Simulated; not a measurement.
# CrAgS2: parallel and opposed starts

Aim: find out whether CrAgS2 carries moments, and which collinear order costs least.

Main program and level: unnamed code; PBEsol with U = 3.5 eV on Cr d; plane-wave spin-polarised DFT, collinear, default PAW files, self-consistent single point.

The database entry behind the starting cell differs from later determinations by our own check (c about 0.3 % short), so it need not match the best structure at ambient conditions.

## 1. Set-up

It takes space group R3m (No. 160, trigonal). The conventional cell has a = 3.497 Å, b = 3.497 Å, c = 20.481 Å, α = 90.00°, β = 90.00°, γ = 120.00°. Nearest to Cr lie 6 S at 2.39 to 2.45 Å. Ag has 4 S at 2.36 to 2.71 Å nearest. Nearest to S lie 1 Ag at 2.36 Å and 3 Cr at 2.39 Å. S has 3 Cr at 2.45 Å and 3 Ag at 2.71 Å nearest. Farther neighbours and most contacts between anions are not listed.

Structure file:

```cif
data_structure
_symmetry_space_group_name_H-M 'P 1'
_symmetry_Int_Tables_number 1
_cell_length_a 7.1194
_cell_length_b 7.1194
_cell_length_c 7.1194
_cell_angle_alpha 28.438
_cell_angle_beta 28.438
_cell_angle_gamma 28.438
_cell_volume 72.32
loop_
_atom_site_label
_atom_site_type_symbol
_atom_site_fract_x
_atom_site_fract_y
_atom_site_fract_z
_atom_site_occupancy
Cr1 Cr 0.00000 0.00000 0.00000 1
Ag2 Ag 0.15600 0.15600 0.15600 1
S3 S 0.27130 0.27130 0.27130 1
S4 S 0.73410 0.73410 0.73410 1
```

## 2. Run 1 (ferro +)

A self-consistent run from these starting moments shows which magnetic state they lead to.

All moments start parallel, the simplest order.

Contents of input.yaml:

```yaml
crystal:
  lattice:
    - [1.7487, 1.0096124157, 6.827]
    - [-1.7487, 1.0096124157, 6.827]
    - [0.0, -2.0192248315, 6.827]
  atoms:
    - { symbol: Cr, position: [0.0, 0.0, 0.0], spin: 3.0 }
    - { symbol: Ag, position: [0.156, 0.156, 0.156] }
    - { symbol: S, position: [0.2713, 0.2713, 0.2713] }
    - { symbol: S, position: [0.7341, 0.7341, 0.7341] }
magnetization:
  spin_polarized: true
kpoints:
  mp_grid: { grid: [10, 10, 10] }
hamiltonian:
  xc: pbesol
  hubbard: { sites: [{ species: Cr, l: d, u_eff: 3.5 }] }
scf:
  occupations: { method: fermi_dirac, width: 0.02 }
checkpoint:
  write: ground.run
  compress: false
  write_wavefunctions: false
  write_every: 100000
```

Run with:

```console
$ dft run input.yaml --threads 4 --pin off --max-ram 8192MiB --backend cpu --events-out ev --progress --plain --runs-dir out
```

Numbers of over 12 decimals in the logs are rounded to 6 here.

Output:

```text
basis.fft_grid_basis auto: the FFT boxes are laid along the combinations [[1, 0, -1], [0, 1, -1], [0, 0, 1]] of the cell's own vectors, 3.497, 3.497 and 7.119 Å long. The dense box has 24×24×48 points. Along the cell's own vectors, as sized, it would have 48×48×48, 4.00 times as many. Of the 6 symmetry operations that the crystal satisfies within crystal.symmetry.tolerance (time reversal apart; of a slab, those that  [...]
Cr: projections on atomic orbitals take those of the free atom [Ne] 3s2 3p6 3d5 4s1, of charge +0.00 (hamiltonian.pseudopotentials.projection_atoms); the dataset's partial waves leave at most 7.0e-7 of an orbital's norm unspanned inside its sphere
Ag: projections on atomic orbitals take those of the free atom [Ar 3d10] 4s2 4p6 4d10 5s1, of charge +0.00 (hamiltonian.pseudopotentials.projection_atoms); the dataset's partial waves leave at most 1.2e-5 of an orbital's norm unspanned inside its sphere
S: projections on atomic orbitals take those of the free atom [Ne] 3s2 3p4, of charge +0.00 (hamiltonian.pseudopotentials.projection_atoms); the dataset's partial waves leave at most 1.6e-7 of an orbital's norm unspanned inside its sphere
Engine: dft, x86_64-unknown-linux-gnu
Pseudopotentials: kind: paw
Pseudopotential: Cr, paw, valence charge 14, recommended cutoff 420 eV (normal), Cr.paw
Pseudopotential: Ag, paw, valence charge 19, recommended cutoff 420 eV (normal), Ag.paw
Pseudopotential: S, paw, valence charge 6, recommended cutoff 420 eV (normal), S.paw
Functional definition: PBEsol
  exchange = pbesol_x
  correlation = pbesol_c
Crystal: 4 atoms, lattice volume = 72.319 Å³
Basis set: ecut = 420 eV, 1415 PW (Γ), FFT grids on a1−a3, a2−a3, a3
Bands: 29, of which v1, the nominal top of the filled ones, is band 23 counted from 1 (22 counted from 0)
Symmetry: 6 space group operations
Space group: R3m (ITA 160), of the structure as read, at distance tolerance 4.2e-5 Å
Magnetic group: BNS 160.65 (UNI 1295), of the structure as read, at distance tolerance 4.2e-5 Å
k-points: 116 of 1000 (time reversal used)
Non-local potential: Cr, projectors of the file, l = 0: 3, l = 1: 2, l = 2: 3, l = 3: 1
Non-local potential: Ag, projectors of the file, l = 0: 3, l = 1: 2, l = 2: 2, l = 3: 1
Non-local potential: S, projectors of the file, l = 0: 2, l = 1: 2, l = 2: 2
PAW form: soft (Blöchl's): semilocal exchange-correlation on the pseudo side does not see the compensation charge
PAW frozen core: Cr, regenerated for the run's functional, and the local potential with it (the file was generated under x = pbe(κ = 0.804, μ = 0.219515), c = pbe(β = 0.066725))
PAW frozen core: Ag, regenerated for the run's functional, and the local potential with it (the file was generated under x = pbe(κ = 0.804, μ = 0.219515), c = pbe(β = 0.066725))
PAW frozen core: S, regenerated for the run's functional, and the local potential with it (the file was generated under x = pbe(κ = 0.804, μ = 0.219515), c = pbe(β = 0.066725))
PAW one-centre angular grid: Cr, 590 points (default); XC on 64 Gauss nodes
PAW one-centre angular grid: Ag, 590 points (default); XC on 64 Gauss nodes
PAW one-centre angular grid: S, 110 points (default); XC on 64 Gauss nodes
Initial density: superposition of atomic densities (chi_scale 0.1, normalization cell, long waves kept (reshape's long-wave potential 0.20 eV rms))
Starting moments: Σ|m| = 3 μB on 1 of 4 sites
Initial wavefunctions: pseudopotential atomic-orbital guess
Functional: x = pbesol(κ = 0.804, μ = 0.123457), c = pbesol(β = 0.046)
SCF iter   1: F=—  HF=-12641.762413 eV  |F-HF|=—  |Δ(HF+E_count)|=         —  Δρ=5.75e-2 (↑5.75e-2 ↓3.39e-2)  dr2=1.57e1  dr2_m=3.38e-1  M=3.039 μB ∫|m|=4.112 μB  β_m=1.00  ethr=3.10e-3  ⟨swp⟩=5.8  Hψ=27299  notcnv=0
preconditioner: auto → Kerker (q_TF=auto, 2.521 Å⁻¹)  [metal: Δε(μ)=0.009 eV  Ē_g=7.850 eV  σ=0.020 eV  W_gap=0.12  n_scr=22 (ndim 8)  ℏωp=23.5 eV  f_vac=0.000  D(μ)=1.15/eV (n_scr^D=2)]
spin=Collinear: Kerker preconditioning applied to the charge; magnetization (m = ρ↑ − ρ↓) channel mixes plain (no charge-response kernel on spin).
SCF iter   2: F=—  HF=-12641.119066 eV  |F-HF|=—  |Δ(HF+E_count)|=   6.43e-1  Δρ=2.39e-2 (↑2.39e-2 ↓1.80e-2)  dr2=2.90e0  dr2_m=8.40e-2  M=3.000 μB ∫|m|=3.957 μB  β_m=0.30  ethr=3.10e-3  ⟨swp⟩=2.8  Hψ=13473  notcnv=0  defer=238
preconditioner: auto → Resta (q_TF=auto, 2.521 Å⁻¹)  ε∞=8.8  [insulator: Δε(μ)=0.399 eV  Ē_g=8.446 eV  σ=0.020 eV  W_gap=1.00  n_scr=22 (ndim 8)  ℏωp=23.5 eV  f_vac=0.000  D(μ)=0.00/eV (n_scr^D=0)  ε∞_Penn≈8.8]
spin=Collinear: Resta preconditioning applied to the charge; magnetization (m = ρ↑ − ρ↓) channel mixes plain (no charge-response kernel on spin).
SCF iter   3: F=—  HF=-12640.993142 eV  |F-HF|=—  |Δ(HF+E_count)|=   1.26e-1  Δρ=1.44e-2 (↑1.44e-2 ↓1.20e-2)  dr2=1.40e0  dr2_m=3.67e-2  M=3.000 μB ∫|m|=3.974 μB  β_m=0.30  ethr=3.10e-3  ⟨swp⟩=2.1  Hψ=9730  notcnv=0  defer=275
SCF iter   4: F=—  HF=-12640.846380 eV  |F-HF|=—  |Δ(HF+E_count)|=   1.47e-1  Δρ=7.71e-3 (↑7.71e-3 ↓6.05e-3)  dr2=1.57e-1  dr2_m=1.92e-2  M=3.000 μB ∫|m|=3.967 μB  β_m=1.00  ethr=3.10e-3  ⟨swp⟩=2.4  Hψ=9707  notcnv=0  defer=286
SCF iter   5: F=—  HF=-12640.898788 eV  |F-HF|=—  |Δ(HF+E_count)|=   5.24e-2  Δρ=5.21e-3 (↑5.21e-3 ↓2.39e-3)  dr2=4.27e-2  dr2_m=3.32e-3  M=3.000 μB ∫|m|=3.925 μB  β_m=0.30  ethr=3.48e-4  ⟨swp⟩=2.6  Hψ=10029  notcnv=0  defer=274
SCF iter   6: F=—  HF=-12640.931685 eV  |F-HF|=—  |Δ(HF+E_count)|=   3.29e-2  Δρ=2.70e-3 (↑2.70e-3 ↓1.74e-3)  dr2=1.24e-2  dr2_m=1.50e-3  M=3.000 μB ∫|m|=3.913 μB  β_m=0.30  ethr=9.49e-5  ⟨swp⟩=2.0  Hψ=8537  notcnv=0  defer=274
SCF iter   7: F=—  HF=-12640.950710 eV  |F-HF|=—  |Δ(HF+E_count)|=   1.90e-2  Δρ=1.91e-3 (↑1.04e-3 ↓1.91e-3)  dr2=4.91e-3  dr2_m=4.98e-4  M=3.000 μB ∫|m|=3.907 μB  β_m=1.00  ethr=2.75e-5  ⟨swp⟩=2.3  Hψ=10708  notcnv=0  defer=274
SCF iter   8: F=—  HF=-12640.962609 eV  |F-HF|=—  |Δ(HF+E_count)|=   1.19e-2  Δρ=2.13e-3 (↑2.13e-3 ↓4.00e-4)  dr2=4.10e-3  dr2_m=8.53e-4  M=3.000 μB ∫|m|=3.868 μB  β_m=0.30  ethr=1.09e-5  ⟨swp⟩=2.0  Hψ=12196  notcnv=0  defer=274
SCF iter   9: F=—  HF=-12640.969235 eV  |F-HF|=—  |Δ(HF+E_count)|=   6.63e-3  Δρ=1.28e-3 (↑1.28e-3 ↓5.88e-4)  dr2=9.92e-4  dr2_m=5.39e-4  M=3.000 μB ∫|m|=3.856 μB  β_m=0.30  ethr=9.11e-6  ⟨swp⟩=2.2  Hψ=9722  notcnv=0  defer=274
SCF iter  10: F=—  HF=-12640.973247 eV  |F-HF|=—  |Δ(HF+E_count)|=   4.01e-3  Δρ=1.41e-3 (↑1.41e-3 ↓5.34e-4)  dr2=8.56e-4  dr2_m=6.22e-4  M=3.000 μB ∫|m|=3.841 μB  β_m=0.30  ethr=2.21e-6  ⟨swp⟩=2.1  Hψ=7592  notcnv=0  defer=274
SCF iter  11: F=—  HF=-12640.975704 eV  |F-HF|=—  |Δ(HF+E_count)|=   2.46e-3  Δρ=1.33e-3 (↑1.33e-3 ↓5.49e-4)  dr2=6.83e-4  dr2_m=5.78e-4  M=3.000 μB ∫|m|=3.828 μB  β_m=0.30  ethr=1.90e-6  ⟨swp⟩=1.6  Hψ=7012  notcnv=0  defer=274
SCF iter  12: F=—  HF=-12640.977149 eV  |F-HF|=—  |Δ(HF+E_count)|=   1.45e-3  Δρ=8.25e-4 (↑5.80e-4 ↓8.25e-4)  dr2=5.62e-5  dr2_m=3.26e-4  M=3.000 μB ∫|m|=3.822 μB  β_m=0.30  ethr=1.52e-6  ⟨swp⟩=2.0  Hψ=10257  notcnv=0  defer=274
SCF iter  13: F=—  HF=-12640.978085 eV  |F-HF|=—  |Δ(HF+E_count)|=   9.36e-4  Δρ=9.19e-4 (↑9.19e-4 ↓6.32e-4)  dr2=9.32e-5  dr2_m=3.97e-4  M=3.000 μB ∫|m|=3.810 μB  β_m=0.30  ethr=1.25e-7  ⟨swp⟩=1.7  Hψ=8754  notcnv=0  defer=274
Mixer restart at iter 13: flushing history
spin-set hold released at iteration 13 (site moments contracting): the magnetisation degrees of freedom join the quasi-Newton model from the next iteration; the mixer history was flushed
SCF iter  14: F=—  HF=-12640.978728 eV  |F-HF|=—  |Δ(HF+E_count)|=   6.44e-4  Δρ=8.19e-4 (↑8.19e-4 ↓5.85e-4)  dr2=6.87e-5  dr2_m=3.26e-4  M=3.000 μB ∫|m|=3.802 μB  β_m=0.45  ethr=1.25e-7  ⟨swp⟩=2.0  Hψ=9804  notcnv=0  defer=274
SCF iter  15: F=—  HF=-12640.979948 eV  |F-HF|=—  |Δ(HF+E_count)|=   1.22e-3  Δρ=4.39e-4 (↑4.39e-4 ↓3.12e-4)  dr2=2.22e-5  dr2_m=9.24e-5  M=3.000 μB ∫|m|=3.773 μB  β_m=0.81  ethr=1.25e-7  ⟨swp⟩=2.3  Hψ=12242  notcnv=0  defer=274
SCF iter  16: F=—  HF=-12640.980153 eV  |F-HF|=—  |Δ(HF+E_count)|=   2.05e-4  Δρ=2.72e-4 (↑2.72e-4 ↓9.87e-5)  dr2=1.22e-4  dr2_m=5.37e-6  M=3.000 μB ∫|m|=3.754 μB  β_m=0.63  ethr=4.94e-8  ⟨swp⟩=2.5  Hψ=12993  notcnv=0  defer=274
SCF iter  17: F=—  HF=-12640.980136 eV  |F-HF|=—  |Δ(HF+E_count)|=   1.67e-5  Δρ=5.44e-5 (↑5.44e-5 ↓3.34e-5)  dr2=4.20e-7  dr2_m=1.21e-6  M=3.000 μB ∫|m|=3.755 μB  β_m=0.70  ethr=4.94e-8  ⟨swp⟩=2.0  Hψ=11448  notcnv=0  defer=274
SCF iter  18: F=—  HF=-12640.980137 eV  |F-HF|=—  |Δ(HF+E_count)|=   7.10e-7  Δρ=9.06e-6 (↑4.05e-6 ↓9.06e-6)  dr2=1.15e-7  dr2_m=2.05e-8  M=3.000 μB ∫|m|=3.754 μB  β_m=0.75  ethr=9.34e-10  ⟨swp⟩=2.0  Hψ=11438  notcnv=0  defer=274
SCF iter  19: F=-12640.980137 eV  HF=-12640.980137 eV  |F-HF|=2.21e-9  |Δ(HF+E_count)|=   1.57e-8  Δρ=3.38e-6 (↑3.38e-6 ↓1.40e-6)  dr2=6.82e-9  dr2_m=2.58e-9  M=3.000 μB ∫|m|=3.754 μB  ethr=2.22e-10  ⟨swp⟩=2.2  Hψ=12706  notcnv=0
SCF 1 converged in 19 iterations: F = -12640.980137 eV  dr2 = 6.82e-9
  greatest PAW one-centre occupation: 1.001 electrons in one spin orbital (limit 2), on the Ag atom at site 1 (counted from 0), in its partial waves of l = 0
SCF converged after 19 iterations
Magnetization: 3.0000 μB (24.0000 up, 21.0000 down)
Absolute magnetization: 3.7544 μB (∫|ρ↑−ρ↓|, with the PAW one-centre terms)
Spin contamination: 0.1752 ħ² per cell (⟨S²⟩ above its minimum at these occupations)
Per-site moments (μB) at R_I (Å): [(2.927985, 0.984091), (-0.023056, 0.97410196125), (-0.156199, 0.97410196125), (-0.118043, 1.009126)]
Free energy (F): -12640.980137 eV
Harris-Foulkes:  -12640.980137 eV  (|F-HF|=2.21e-9)
Internal energy: -12640.980137 eV  (E = F + TS)
E sigma→0 (E₀):  -12640.980137 eV
Fermi energy:    10.345075 eV
--- Per-component energies (eV) ---
  E_band       = -587.125659
  E_kinetic    = 1082.809663
  E_local      = -5024.437151  (includes V_loc(G=0)·N_el)
  E_nonlocal   = 224.854091
  E_hartree    = 2191.404840
  E_xc         = -512.704379
  E_vxc        = -584.212531  (∫ρ·V_xc dr)
  E_hubbard    = 1.922146  (on-site DFT+U / exact-exchange correction)
  E_vhub       = -4.416639  (the Hubbard potential's part of the band-sum identity)
  E_paw        = -6173.798587  (= ΣΔE_a)
  E_vpaw       = -664.538085  (= ΣTr[D̂ρ^β])
  E_aug_tail   = 0.000663  (compensation charges beyond the density's cutoff)
  E_ewald      = -4431.638060
  E_core_change = 0.606637  (= ΣΔE_core)
  E_smearing   = -0.000000  (= −TS)
  E_closure    = -0.000000  (closes the sum)
  Σ components = -12640.980137   (vs F -12640.980137, Δ=0.00e0)
Occupation matrices written to <dir>
```

It took 17 s on 4 threads of Intel Xeon Platinum 8559C (Emerald Rapids), shared host; peak memory 0.74 GiB.

Reading the cycles: dr2 is the Hartree energy of the density residual (eV), the measure of convergence; HF is the Harris–Foulkes estimate of the energy, which meets the free energy F at convergence.

Site moment by atom:

| atom | site moment (μB) |
| --- | --- |
| Cr1 | 2.93 |
| Ag2 | -0.02 |
| S3 | -0.16 |
| S4 | -0.12 |

The run ends ferromagnetic, with moments up to 2.93 μB.

## 3. Start 2: antiferro q=(0,0,1/2) +−

Wavevectors q are in fractions of the reciprocal vectors of the first cell as typed.

Now an order with opposed moments, at the same cutoff and smearing.

The shells start from the occupation matrices of the lowest run so far, in the hope that the orders share one orbital state.

This order needs a doubled cell of 8 atoms.

Contents of input.yaml:

```yaml
crystal:
  lattice:
    - [1.7487, 1.0096124157, 6.827]
    - [-1.7487, 1.0096124157, 6.827]
    - [0.0, -4.038449663, 13.654]
  atoms:
    - { symbol: Cr, position: [0.0, 0.0, 0.0], spin: 3.0 }
    - { symbol: Cr, position: [0.0, 0.0, 0.5], spin: -3.0 }
    - { symbol: Ag, position: [0.156, 0.156, 0.078] }
    - { symbol: Ag, position: [0.156, 0.156, 0.578] }
    - { symbol: S, position: [0.2713, 0.2713, 0.13565] }
    - { symbol: S, position: [0.2713, 0.2713, 0.63565] }
    - { symbol: S, position: [0.7341, 0.7341, 0.36705] }
    - { symbol: S, position: [0.7341, 0.7341, 0.86705] }
magnetization:
  spin_polarized: true
kpoints:
  mp_grid: { grid: [10, 10, 5] }
hamiltonian:
  xc: pbesol
  hubbard:
    occupation_matrices:
      a0_more:
        matrix:
          - [0.9865, 0.0, 0.0, 0.0, 0.0]
          - [0.0, 0.6704, 0.0, 0.0, 0.2085]
          - [0.0, 0.0, 0.6704, 0.2085, 0.0]
          - [0.0, 0.0, 0.2085, 0.8472, 0.0]
          - [0.0, 0.2085, 0.0, 0.0, 0.8472]
      a0_less:
        matrix:
          - [0.0604, 0.0, 0.0, 0.0, 0.0]
          - [0.0, 0.1925, 0.0, 0.0, -0.0877]
          - [0.0, 0.0, 0.1925, -0.0877, 0.0]
          - [0.0, 0.0, -0.0877, 0.1267, 0.0]
          - [0.0, -0.0877, 0.0, 0.0, 0.1267]
    sites:
      - { site: 0, l: d, u_eff: 3.5, starting_ns: [{ spin: up, occupation_matrix: a0_more }, { spin: down, occupation_matrix: a0_less }] }
      - { site: 1, l: d, u_eff: 3.5, starting_ns: [{ spin: up, occupation_matrix: a0_less }, { spin: down, occupation_matrix: a0_more }] }
scf:
  occupations: { method: fermi_dirac, width: 0.02 }
  lower_state_search: "off"
checkpoint:
  write: ground.run
  compress: false
  write_wavefunctions: false
  write_every: 100000
```

Output:

```text
[...]
Crystal: 8 atoms, lattice volume = 144.638 Å³
Basis set: ecut = 420 eV, 2823 PW (Γ)
Bands: 58, of which v1, the nominal top of the filled ones, is band 45 counted from 1 (44 counted from 0)
Symmetry: 2 space group operations
[...]
k-points: 141 of 500 (time reversal used)
[...]
Starting moments: Σ|m| = 6 μB on 2 of 8 sites
Starting magnetic order: antiferromagnet; a translation exchanges its spin sublattices: spin-degenerate at every k-point
[...]
SCF iter   1: F=—  HF=-25283.752586 eV  |F-HF|=—  |Δ(HF+E_count)|=         —  Δρ=3.73e-2 (↑3.73e-2 ↓3.73e-2)  dr2=1.99e1  dr2_m=4.07e-1  M=0.000 μB ∫|m|=7.264 μB  β_m=1.00  ethr=3.10e-3  ⟨swp⟩=6.0  Hψ=30824  notcnv=0  defer=81
[...]
SCF iter  15: F=—  HF=-25281.884588 eV  |F-HF|=—  |Δ(HF+E_count)|=   9.24e-5  Δρ=2.01e-4 (↑2.01e-4 ↓2.01e-4)  dr2=9.47e-8  dr2_m=5.35e-5  M=0.000 μB ∫|m|=7.214 μB  β_m=0.30  ethr=1.11e-10  ⟨swp⟩=1.3  Hψ=22527  notcnv=0
[...]
spin-set hold released at iteration 15 (site moments' squared step at or under half its running peak, from the soft ceiling on): the magnetisation degrees of freedom join the quasi-Newton model from the next iteration; the mixer history was flushed
SCF iter  16: F=—  HF=-25281.884648 eV  |F-HF|=—  |Δ(HF+E_count)|=   6.04e-5  Δρ=1.84e-4 (↑1.84e-4 ↓1.84e-4)  dr2=2.27e-6  dr2_m=4.46e-5  M=0.000 μB ∫|m|=7.211 μB  β_m=0.45  ethr=1.05e-10  ⟨swp⟩=3.0  Hψ=19176  notcnv=0
[...]
SCF iter  21: F=-25281.884780 eV  HF=-25281.884780 eV  |F-HF|=2.22e-10  |Δ(HF+E_count)|=   1.78e-9  Δρ=3.32e-7 (↑3.32e-7 ↓3.32e-7)  dr2=4.47e-10  dr2_m=4.34e-11  M=0.000 μB ∫|m|=7.193 μB  ethr=2.66e-11  ⟨swp⟩=1.0  Hψ=20006  notcnv=0
SCF 1 converged in 21 iterations: F = -25281.884780 eV  dr2 = 4.47e-10
[...]
SCF converged after 21 iterations
an eigenvalue changed by more than its tolerance at an iteration that met the thresholds in force, so the SCF went on 1 time: the last check found none over its tolerance
Magnetization: 0.0000 μB (45.0000 up, 45.0000 down)
Absolute magnetization: 7.1993 μB (∫|ρ↑−ρ↓|, with the PAW one-centre terms)
[...]
Per-site moments (μB) at R_I (Å): [(2.872404, 0.984091), (-2.872404, 0.984091), (-0.000159746, 0.97410196125), (0.000159746, 0.97410196125), (-0.048301, 0.97410196125), (0.048301, 0.97410196125), (0.036670, 1.009126), (-0.036670, 1.009126)]
Free energy (F): -25281.884780 eV
[...]
Internal energy: -25281.884780 eV  (E = F + TS)
E sigma→0 (E₀):  -25281.884780 eV
Fermi energy:    10.416017 eV
[...]
--- Specified on-site occupations, and those of the state reported ---
  electrons in the specified blocks: 9.4410 specified, 9.4369 found
  site 0 (l=d) ↑: largest change of an orbital's occupation 0.0295; electrons 4.0217 specified, 3.9934 found; spectral distance 0.0248
  site 1 (l=d) ↓: largest change of an orbital's occupation 0.0295; electrons 4.0217 specified, 3.9934 found; spectral distance 0.0248
[...]
Occupation matrices written to <dir>
```

Run time: 44 s. Hardware: 4 threads; peak memory 1.9 GiB.

Site moment by atom:

| atom | site moment (μB) |
| --- | --- |
| Cr1 | 2.87 |
| Cr2 | -2.87 |
| Ag3 | 0.00 |
| Ag4 | 0.00 |
| S5 | -0.05 |
| S6 | 0.05 |
| S7 | 0.04 |
| S8 | -0.04 |

The run ends antiferromagnetic, with moments up to 2.87 μB, 9.44 meV an atom above the first run in free energy.

## 4. Ranking

Lowest of the starts tried; no proof of the ground state. Ranking, by row:

| typed order | final state | order kept | energy over the lowest (meV an atom) | energy (meV a magnetic atom) | largest moment (μB) | net moment (μB a cell) | atoms |
| --- | --- | --- | --- | --- | --- | --- | --- |
| ferro + | ferromagnetic | yes | 0 | 0 | 2.928 | 3 | 4 |
| antiferro q=(0,0,1/2) +- | antiferromagnetic | yes | 9.437 | 37.75 | 2.872 | 0 | 8 |

## 5. What came out

* lowest state found: ferromagnetic (typed ferro +)
* largest site moment in that state: 2.93 μB
* net moment a cell in that state: 3 μB
* next state: antiferromagnetic, 37.7 meV a magnetic atom higher

What this shows: Of the runs that finished, the ferromagnetic state from the start «ferro +» lies lowest, with moments up to 2.93 μB, 38 meV a magnetic atom below the next, an antiferromagnetic state. The moments on Cr change by no more than 2 % between the orders, so they keep their size. A coupling run on the lowest state with moments reads a negative rotation (-1.9 meV a cell at q = (-0.50, -0.50, -0.50) of its cell, a point of a coarse mesh), so another order, collinear or not, may lie lower; for orders in the ranking the self-consistent energies outweigh this reading.

What this leaves open: Only 2 distinct collinear end states were compared; further patterns, canted and longer-period orders are not in the ranking. The cell is a database entry; whether it is the phase that this substance takes at low temperature was not checked, so the results belong to this structure alone.

[Logs and program files are shortened in this print: banners, set-up blocks, solver, clock and traceback lines can be left out without a mark of their own.]

[Logs are printed without paths, hosts, clocks, repeated set-up lines and the standing remarks that a program may print on its own settings, such as how far it seeks lower states.]

[Hosts, paths, dates, database ids (printed as entryN), source tags and the programs' standing remarks are cut or masked in the printed files.]

[Where a cell is said to come from a database of computed structures, the database is the Materials Project.]
